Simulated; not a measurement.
# InP: band edges against volume, part 3 of 4

How does the volume move the gap of InP? The cell was relaxed beforehand at this level; its volume lies 3.9 % under that of the starting entry.

DFT LDA, scalar-relativistic, plane waves, PAW.

So far, gap on the ground-state mesh (eV): step 2 (tight relaxation) 0.641; step 5 (effective masses, V/V0 1.06) 0.322; step 8 (effective masses, V/V0 1.03) 0.479; step 11 (effective masses, V/V0 0.97) 0.807.

## (13) Band mesh and path, band mesh 12×12×6, V/V0 0.94

The input, input.yaml:

```yaml
crystal:
  lattice:
    - [4.0247826771, -2.787e-07, 0.0]
    - [-2.0123910972, 3.4855641825, 0.0]
    - [0.0, 0.0, 6.6242755196]
  atoms:
    - { symbol: In, position: [0.6666666667, 0.3333333333, 0.5006533095] }
    - { symbol: In, position: [0.3333333333, 0.6666666667, 0.0006533095] }
    - { symbol: P, position: [0.6666666667, 0.3333333333, 0.8743476905] }
    - { symbol: P, position: [0.3333333333, 0.6666666667, 0.3743476905] }
kpoints:
  mp_grid: { grid: [12, 12, 6] }
  band_path:
    path:
      - [[0.0, 0.0, 0.0], [0.5, 0.0, 0.0], [0.33333333, 0.33333333, 0.0], [0.0, 0.0, 0.0], [0.0, 0.0, 0.5], [0.5, 0.0, 0.5], [0.33333333, 0.33333333, 0.5], [0.0, 0.0, 0.5]]
      - [[0.5, 0.0, 0.5], [0.5, 0.0, 0.0]]
      - [[0.33333333, 0.33333333, 0.5], [0.33333333, 0.33333333, 0.0]]
    npoints: 8
hamiltonian:
  xc: lda
scf:
  occupations: { method: gaussian, width: 0.01 }
  n_extra_bands: 10
output:
  eigenvalues: true
  boltztrap: { nscf_kmesh: [12, 12, 6] }
checkpoint:
  read: start.run
  write: ck
  compress: false
  write_wavefunctions: false
  write_every: 100000
```

On the command line:

```console
$ dft run input.yaml --threads 4 --pin off --max-ram 8192MiB --backend cpu --events-out ev --progress --plain --runs-dir out
```

Numbers of over 12 decimals in the logs are rounded to 6 here.

The program printed:

```text
[...]
Crystal: 4 atoms, lattice volume = 92.930 Å³
Basis set: ecut = 420 eV, 1811 PW (Γ)
Bands: 28, of which v1, the nominal top of the filled ones, is band 18 counted from 1 (17 counted from 0)
Symmetry: 12 space group operations
[...]
k-points: 76 of 864 (time reversal used)
[...]
--- Band table (eV; the first three rows and the last of 76) ---
  k-point 0: bands = [... 14 lower, 6.6815, 7.7101, 7.8628, 7.8628, 8.8389, 9.1060, 11.6654, 11.6654, ... 6 higher]
  k-point 1: bands = [... 14 lower, 6.7465, 6.7964, 7.7638, 7.7638, 9.1789, 9.5485, 11.7423, 11.7423, ... 6 higher]
  k-point 2: bands = [... 14 lower, 6.9318, 6.9318, 7.5127, 7.5127, 9.3934, 9.9662, 11.9648, 11.9648, ... 6 higher]
  k-point 75: bands = [... 14 lower, 4.1170, 4.1170, 6.1615, 6.1615, 10.3451, 10.3451, 12.3123, 12.3123, ... 6 higher]
[key lines of the parts left out:]
SCF converged after 2 iterations
Free energy (F): -12366.995854 eV
Fermi energy:    8.350912 eV
```

Run time: 4.3 s. Hardware: 4 threads of Intel Xeon Platinum 8559C (Emerald Rapids), shared host; peak memory 0.54 GiB; 16 s of CPU time.

The electronic bands at the labelled points (eV, zero at the Fermi level of the run; v1 is the highest filled band, c1 the lowest empty one):

```csv
point,v4,v3,v2,v1,c1,c2,c3,c4
Γ,-1.67,-0.64,-0.49,-0.49,0.49,0.76,3.31,3.31
halfway,-3.46,-2.54,-1.46,-1.12,1.56,2.06,3.56,3.97
M,-4.49,-3.16,-2.81,-1.65,1.14,2.10,3.02,4.15
halfway,-4.52,-3.78,-2.94,-2.52,2.21,2.60,3.20,4.65
K,-4.96,-3.44,-3.44,-3.17,1.69,4.03,4.03,5.79
halfway,-3.94,-3.16,-1.68,-1.62,2.54,2.71,3.15,3.40
Γ,-1.67,-0.64,-0.49,-0.49,0.49,0.76,3.31,3.31
halfway,-1.52,-1.52,-0.70,-0.70,0.92,1.52,3.49,3.49
A,-1.15,-1.15,-1.15,-1.15,1.37,1.37,3.96,3.96
halfway,-2.78,-2.78,-1.93,-1.93,1.87,1.87,3.61,3.61
L,-2.58,-2.58,-2.51,-2.51,1.13,1.13,2.63,2.63
halfway,-3.57,-3.57,-2.30,-2.30,1.76,1.76,3.46,3.46
H,-4.23,-4.23,-2.19,-2.19,1.99,1.99,3.96,3.96
halfway,-2.72,-2.72,-2.54,-2.54,2.53,2.53,3.55,3.55
A,-1.15,-1.15,-1.15,-1.15,1.37,1.37,3.96,3.96
jump to L,-2.58,-2.58,-2.51,-2.51,1.13,1.13,2.63,2.63
halfway,-3.80,-2.98,-2.37,-1.94,1.16,1.28,3.32,3.65
M,-4.49,-3.16,-2.81,-1.65,1.14,2.10,3.02,4.15
jump to H,-4.23,-4.23,-2.19,-2.19,1.99,1.99,3.96,3.96
halfway,-4.77,-3.55,-2.85,-2.85,2.37,2.98,2.98,5.27
K,-4.96,-3.44,-3.44,-3.17,1.69,4.03,4.03,5.79
```

On this path the gap is direct, 0.98 eV, with the valence top at Γ and the conduction bottom at Γ.

## (14) Curvature at the band edges, V/V0 0.94

input.yaml, the sections that differ from step 13:

```yaml
kpoints:
  mp_grid: { grid: [12, 12, 6] }
output:
  eigenvalues: true
  eigenstates:
    kpoints:
      - [0.0, 0.0, 0.0]
      - [0.005124512, -0.002562256, 0.0]
      - [0.0, 0.004437958, 0.0]
      - [0.0, 0.0, 0.00843429]
      - [0.003623577, 0.001326322, 0.0]
      - [0.003623578, -0.004949899, 0.0]
      - [0.003623578, -0.001811789, 0.005963943]
      - [0.003623578, -0.001811789, -0.005963943]
      [... 204 more points cut here ...]
# crystal, hamiltonian, scf, checkpoint: as in step 13
```

The program printed:

```text
[...]
Crystal: 4 atoms, lattice volume = 92.930 Å³
Basis set: ecut = 420 eV, 1811 PW (Γ)
Bands: 28, of which v1, the nominal top of the filled ones, is band 18 counted from 1 (17 counted from 0)
Symmetry: 12 space group operations
[...]
k-points: 76 of 864 (time reversal used)
[...]
--- Band table (eV; the first three rows and the last of 76) ---
  k-point 0: bands = [... 14 lower, 6.6815, 7.7101, 7.8628, 7.8628, 8.8389, 9.1060, 11.6654, 11.6654, ... 6 higher]
  k-point 1: bands = [... 14 lower, 6.7465, 6.7964, 7.7638, 7.7638, 9.1789, 9.5485, 11.7423, 11.7423, ... 6 higher]
  k-point 2: bands = [... 14 lower, 6.9318, 6.9318, 7.5127, 7.5127, 9.3934, 9.9662, 11.9648, 11.9648, ... 6 higher]
  k-point 75: bands = [... 14 lower, 4.1170, 4.1170, 6.1615, 6.1615, 10.3451, 10.3451, 12.3123, 12.3123, ... 6 higher]
[key lines of the parts left out:]
SCF converged after 2 iterations
Free energy (F): -12366.995854 eV
Fermi energy:    8.350912 eV
```

Wall time 6.1 s (4 threads); peak memory 0.6 GiB.

Principal masses from central differences at 0.008 and 0.03 1/Å; none where several bands meet, where no mass tensor could be fitted or where the gap at the point is too small for a parabola. Band extrema:

```csv
band,point,k1,k2,k3,valleys in the zone,degeneracy,E - E_VBM (eV),direct gap there (eV),m1 (m_e),m2 (m_e),m3 (m_e),DOS mass of one valley (m_e),conductivity mass (m_e),non-parabolicity (1/eV)
conduction,Γ,0,0,0,1,1,0.9761,0.9761,0.0682,0.0814,0.0814,0.0767,0.0765,1
conduction,"(0,-0.5,0.37)",0,-0.5,0.3734,6,1,1.412,3.139,0.208,0.217,5.49,0.628,0.312,-
conduction,M,0,-0.5,0,3,1,1.63,2.79,0.137,1.32,1.71,0.678,0.348,-
valence,Γ,0,0,0,1,2,0,0.9761,-,-,-,-,-,-
```

At V/V0 = 0.94 the gap is 0.98 eV, from Γ to Γ, against 0.81 eV (Γ to Γ) at 0.97.

## (15) Another volume, V/V0 0.9

The next volume of the series.

The cell differs from the one that the last finished run ended in (a 4.025 → 3.969 Å, b 4.025 → 3.969 Å, c 6.624 → 6.521 Å).

The input, input.yaml:

```yaml
crystal:
  lattice:
    - [3.9691543721, -2.749e-07, 0.0]
    - [-1.984576948, 3.4373886553, 0.0]
    - [0.0, 0.0, 6.5214164265]
  atoms:
    - { symbol: In, position: [0.6666666667, 0.3333333333, 0.5003283697] }
    - { symbol: In, position: [0.3333333333, 0.6666666667, 0.0003283697] }
    - { symbol: P, position: [0.6666666667, 0.3333333333, 0.8746726303] }
    - { symbol: P, position: [0.3333333333, 0.6666666667, 0.3746726303] }
kpoints:
  mp_grid: { grid: [12, 12, 6] }
hamiltonian:
  xc: lda
scf:
  occupations: { method: gaussian, width: 0.02 }
output:
  forces: true
  stress: true
  eigenvalues: true
relax:
  adjacent_minimum: "off"
  f_tol: 0.001
  max_steps: 60
  cell: { stress_tol: 0.02, fix: [volume] }
```

The program printed:

```text
[...]
Crystal: 4 atoms, lattice volume = 88.975 Å³
Basis set: ecut = 420 eV, 1761 PW (Γ)
Bands: 22, of which v1, the nominal top of the filled ones, is band 18 counted from 1 (17 counted from 0)
Symmetry: 12 space group operations
[...]
k-points: 76 of 864 (time reversal used)
[...]
cell:  # Å, volume = 88.9751 Å³
    - [3.964409, -2.745595898759776e-7, -2.4491133422857747e-19]
    - [-1.982204, 3.433279, 1.7582212386750865e-19]
    - [-4.023952259084232e-19, 1.0124691511741747e-19, 6.537038]
  atoms:
    - { symbol: In, position: [0.666667, 0.333333, 0.500969] }
    - { symbol: In, position: [0.333333, 0.666667, 0.000968511] }
    - { symbol: P, position: [0.666667, 0.333333, 0.874032] }
    - { symbol: P, position: [0.333333, 0.666667, 0.374032] }
[key lines of the parts left out:]
SCF converged after 5 iterations
Free energy (F): -12366.818370 eV
Fermi energy:    9.093264 eV
P = ⅓ Tr σ = 9.4956 GPa (94.956 kbar)
```

The job ended after 8.9 s (4 threads; peak memory 0.54 GiB).

## (16) Bands over the whole zone, band mesh 12×12×6, V/V0 0.9

The input, input.yaml:

```yaml
crystal:
  lattice:
    - [3.9644090587, -2.746e-07, 0.0]
    - [-1.9822042916, 3.4332790931, 0.0]
    - [0.0, 0.0, 6.5370377639]
  atoms:
    - { symbol: In, position: [0.6666666667, 0.3333333333, 0.5009685114] }
    - { symbol: In, position: [0.3333333333, 0.6666666667, 0.0009685114] }
    - { symbol: P, position: [0.6666666667, 0.3333333333, 0.8740324886] }
    - { symbol: P, position: [0.3333333333, 0.6666666667, 0.3740324886] }
kpoints:
  mp_grid: { grid: [12, 12, 6] }
  band_path:
    path:
      - [[0.0, 0.0, 0.0], [0.5, 0.0, 0.0], [0.33333333, 0.33333333, 0.0], [0.0, 0.0, 0.0], [0.0, 0.0, 0.5], [0.5, 0.0, 0.5], [0.33333333, 0.33333333, 0.5], [0.0, 0.0, 0.5]]
      - [[0.5, 0.0, 0.5], [0.5, 0.0, 0.0]]
      - [[0.33333333, 0.33333333, 0.5], [0.33333333, 0.33333333, 0.0]]
    npoints: 8
hamiltonian:
  xc: lda
scf:
  occupations: { method: gaussian, width: 0.01 }
  n_extra_bands: 10
output:
  eigenvalues: true
  boltztrap: { nscf_kmesh: [12, 12, 6] }
checkpoint:
  read: start.run
  write: ck
  compress: false
  write_wavefunctions: false
  write_every: 100000
```

The program printed:

```text
[...]
Crystal: 4 atoms, lattice volume = 88.975 Å³
Basis set: ecut = 420 eV, 1761 PW (Γ)
Bands: 28, of which v1, the nominal top of the filled ones, is band 18 counted from 1 (17 counted from 0)
Symmetry: 12 space group operations
[...]
k-points: 76 of 864 (time reversal used)
[...]
--- Band table (eV; the first three rows and the last of 76) ---
  k-point 0: bands = [... 14 lower, 7.2368, 8.3112, 8.4922, 8.4922, 9.6941, 9.8403, 12.2764, 12.2764, ... 6 higher]
  k-point 1: bands = [... 14 lower, 7.3055, 7.4102, 8.3861, 8.3861, 9.9126, 10.3772, 12.3549, 12.3549, ... 6 higher]
  k-point 2: bands = [... 14 lower, 7.5014, 7.5014, 8.1180, 8.1180, 10.1272, 10.7490, 12.5823, 12.5823, ... 6 higher]
  k-point 75: bands = [... 14 lower, 4.5049, 4.5049, 6.6647, 6.6647, 11.0061, 11.0061, 12.8879, 12.8879, ... 6 higher]
[key lines of the parts left out:]
SCF converged after 2 iterations
Free energy (F): -12366.818370 eV
Fermi energy:    9.093178 eV
```

Run time: 4.2 s. Hardware: 4 threads; peak memory 0.54 GiB.

The electronic bands at the labelled points (eV, zero at the Fermi level of the run; v1 is the highest filled band, c1 the lowest empty one):

```csv
point,v4,v3,v2,v1,c1,c2,c3,c4
Γ,-1.86,-0.78,-0.60,-0.60,0.60,0.75,3.18,3.18
halfway,-3.61,-2.78,-1.66,-1.27,1.44,2.08,3.45,3.88
M,-4.84,-3.44,-3.10,-1.84,0.99,2.07,2.87,4.01
halfway,-4.88,-4.11,-3.23,-2.76,1.98,2.51,3.23,4.56
K,-5.36,-3.75,-3.75,-3.47,1.42,4.07,4.07,5.72
halfway,-4.13,-3.42,-1.87,-1.82,2.57,2.64,3.03,3.27
Γ,-1.86,-0.78,-0.60,-0.60,0.60,0.75,3.18,3.18
halfway,-1.70,-1.70,-0.83,-0.83,0.91,1.59,3.36,3.36
A,-1.30,-1.30,-1.30,-1.30,1.37,1.37,3.84,3.84
halfway,-3.06,-3.06,-2.14,-2.14,1.76,1.76,3.56,3.56
L,-2.83,-2.83,-2.76,-2.76,1.02,1.02,2.48,2.48
halfway,-3.87,-3.87,-2.54,-2.54,1.67,1.67,3.36,3.36
H,-4.59,-4.59,-2.43,-2.43,1.91,1.91,3.79,3.79
halfway,-2.99,-2.99,-2.80,-2.80,2.47,2.47,3.52,3.52
A,-1.30,-1.30,-1.30,-1.30,1.37,1.37,3.84,3.84
jump to L,-2.83,-2.83,-2.76,-2.76,1.02,1.02,2.48,2.48
halfway,-4.11,-3.25,-2.63,-2.15,1.06,1.14,3.20,3.57
M,-4.84,-3.44,-3.10,-1.84,0.99,2.07,2.87,4.01
jump to H,-4.59,-4.59,-2.43,-2.43,1.91,1.91,3.79,3.79
halfway,-5.15,-3.86,-3.12,-3.12,2.14,2.95,2.95,5.26
K,-5.36,-3.75,-3.75,-3.47,1.42,4.07,4.07,5.72
```

On this path the gap is direct, 1.20 eV, with the valence top at Γ and the conduction bottom at Γ.

## (17) Effective masses, V/V0 0.9

input.yaml, the sections that differ from step 16:

```yaml
kpoints:
  mp_grid: { grid: [12, 12, 6] }
output:
  eigenvalues: true
  eigenstates:
    kpoints:
      - [0.0, 0.0, 0.0]
      - [0.005047642, -0.002523821, 0.0]
      - [0.0, 0.004371387, 0.0]
      - [0.0, 0.0, 0.008323215]
      - [0.003569222, 0.001306426, 0.0]
      - [0.003569222, -0.004875648, 0.0]
      - [0.003569222, -0.001784611, 0.005885402]
      - [0.003569222, -0.001784611, -0.005885402]
      [... 204 more points cut here ...]
# crystal, hamiltonian, scf, checkpoint: as in step 16
```

The program printed:

```text
[...]
Crystal: 4 atoms, lattice volume = 88.975 Å³
Basis set: ecut = 420 eV, 1761 PW (Γ)
Bands: 28, of which v1, the nominal top of the filled ones, is band 18 counted from 1 (17 counted from 0)
Symmetry: 12 space group operations
[...]
k-points: 76 of 864 (time reversal used)
[...]
--- Band table (eV; the first three rows and the last of 76) ---
  k-point 0: bands = [... 14 lower, 7.2368, 8.3112, 8.4922, 8.4922, 9.6941, 9.8403, 12.2764, 12.2764, ... 6 higher]
  k-point 1: bands = [... 14 lower, 7.3055, 7.4102, 8.3861, 8.3861, 9.9126, 10.3772, 12.3549, 12.3549, ... 6 higher]
  k-point 2: bands = [... 14 lower, 7.5014, 7.5014, 8.1180, 8.1180, 10.1272, 10.7490, 12.5823, 12.5823, ... 6 higher]
  k-point 75: bands = [... 14 lower, 4.5049, 4.5049, 6.6647, 6.6647, 11.0061, 11.0061, 12.8879, 12.8879, ... 6 higher]
[key lines of the parts left out:]
SCF converged after 2 iterations
Free energy (F): -12366.818370 eV
Fermi energy:    9.093178 eV
```

It took 6.1 s on 4 threads; peak memory 0.62 GiB; 23 s of CPU time.

Principal masses from central differences at 0.008 and 0.03 1/Å; none where several bands meet, where no mass tensor could be fitted or where the gap at the point is too small for a parabola. Band extrema:

```csv
band,point,k1,k2,k3,valleys in the zone,degeneracy,E - E_VBM (eV),direct gap there (eV),m1 (m_e),m2 (m_e),m3 (m_e),DOS mass of one valley (m_e),conductivity mass (m_e),non-parabolicity (1/eV)
conduction,Γ,0,0,0,1,1,1.202,1.202,0.079,0.0998,0.0998,0.0923,0.0918,0.88
conduction,"(0,0.48,0.37)",0,0.4799,0.3744,12,1,1.408,3.246,0.207,0.215,7.64,0.698,0.312,-
conduction,M,0,-0.5,0,3,1,1.589,2.825,0.134,1.29,1.66,0.659,0.34,-
valence,Γ,0,0,0,1,2,0,1.202,-,-,-,-,-,-
```

At V/V0 = 0.9 the gap is 1.20 eV, from Γ to Γ, against 0.98 eV (Γ to Γ) at 0.94.

## (18) Another volume, V/V0 0.85

The next volume of the series.

The cell differs from the one that the last finished run ended in (a 3.964 → 3.894 Å, b 3.964 → 3.894 Å, c 6.537 → 6.398 Å).

The input, input.yaml:

```yaml
crystal:
  lattice:
    - [3.8942467159, -2.697e-07, 0.0]
    - [-1.9471231244, 3.3725167194, 0.0]
    - [0.0, 0.0, 6.3983413394]
  atoms:
    - { symbol: In, position: [0.6666666667, 0.3333333333, 0.5003283697] }
    - { symbol: In, position: [0.3333333333, 0.6666666667, 0.0003283697] }
    - { symbol: P, position: [0.6666666667, 0.3333333333, 0.8746726303] }
    - { symbol: P, position: [0.3333333333, 0.6666666667, 0.3746726303] }
kpoints:
  mp_grid: { grid: [12, 12, 6] }
hamiltonian:
  xc: lda
scf:
  occupations: { method: gaussian, width: 0.02 }
output:
  forces: true
  stress: true
  eigenvalues: true
relax:
  adjacent_minimum: "off"
  f_tol: 0.001
  max_steps: 60
  cell: { stress_tol: 0.02, fix: [volume] }
```

The program printed:

```text
[...]
Crystal: 4 atoms, lattice volume = 84.032 Å³
Basis set: ecut = 420 eV, 1665 PW (Γ)
Bands: 22, of which v1, the nominal top of the filled ones, is band 18 counted from 1 (17 counted from 0)
Symmetry: 12 space group operations
[...]
k-points: 76 of 864 (time reversal used)
[...]
--- Relaxed structure (4 steps of the walk, 4 accepted, 1 SCFs on fresh bases) ---
[...]
cell:  # Å, volume = 84.0321 Å³
    - [3.884668, -2.690268231484503e-7, 0]
    - [-1.942334, 3.364222, 0]
    - [0, 0, 6.429933]
  atoms:
    - { symbol: In, position: [0.666667, 0.333333, 0.501570] }
    - { symbol: In, position: [0.333333, 0.666667, 0.00157026] }
    - { symbol: P, position: [0.666667, 0.333333, 0.873431] }
    - { symbol: P, position: [0.333333, 0.666667, 0.373431] }
[key lines of the parts left out:]
SCF converged after 5 iterations
Free energy (F): -12366.420213 eV
Fermi energy:    10.068788 eV
P = ⅓ Tr σ = 16.6486 GPa (166.486 kbar)
```

Run time: 8.8 s. Hardware: 4 threads; peak memory 0.54 GiB.

The relaxation ends with a largest force component of 6.2e-4 eV/Å.

[end of part 3 of 4]

[Launcher and loader lines and one remark on files are left out of these logs.]

[Logs are printed without paths, hosts, clocks, repeated set-up lines and the standing remarks that a program may print on its own settings, such as how far it seeks lower states.]

[Hosts, paths, dates, database ids (printed as entryN), source tags and the programs' standing remarks are cut or masked in the printed files.]
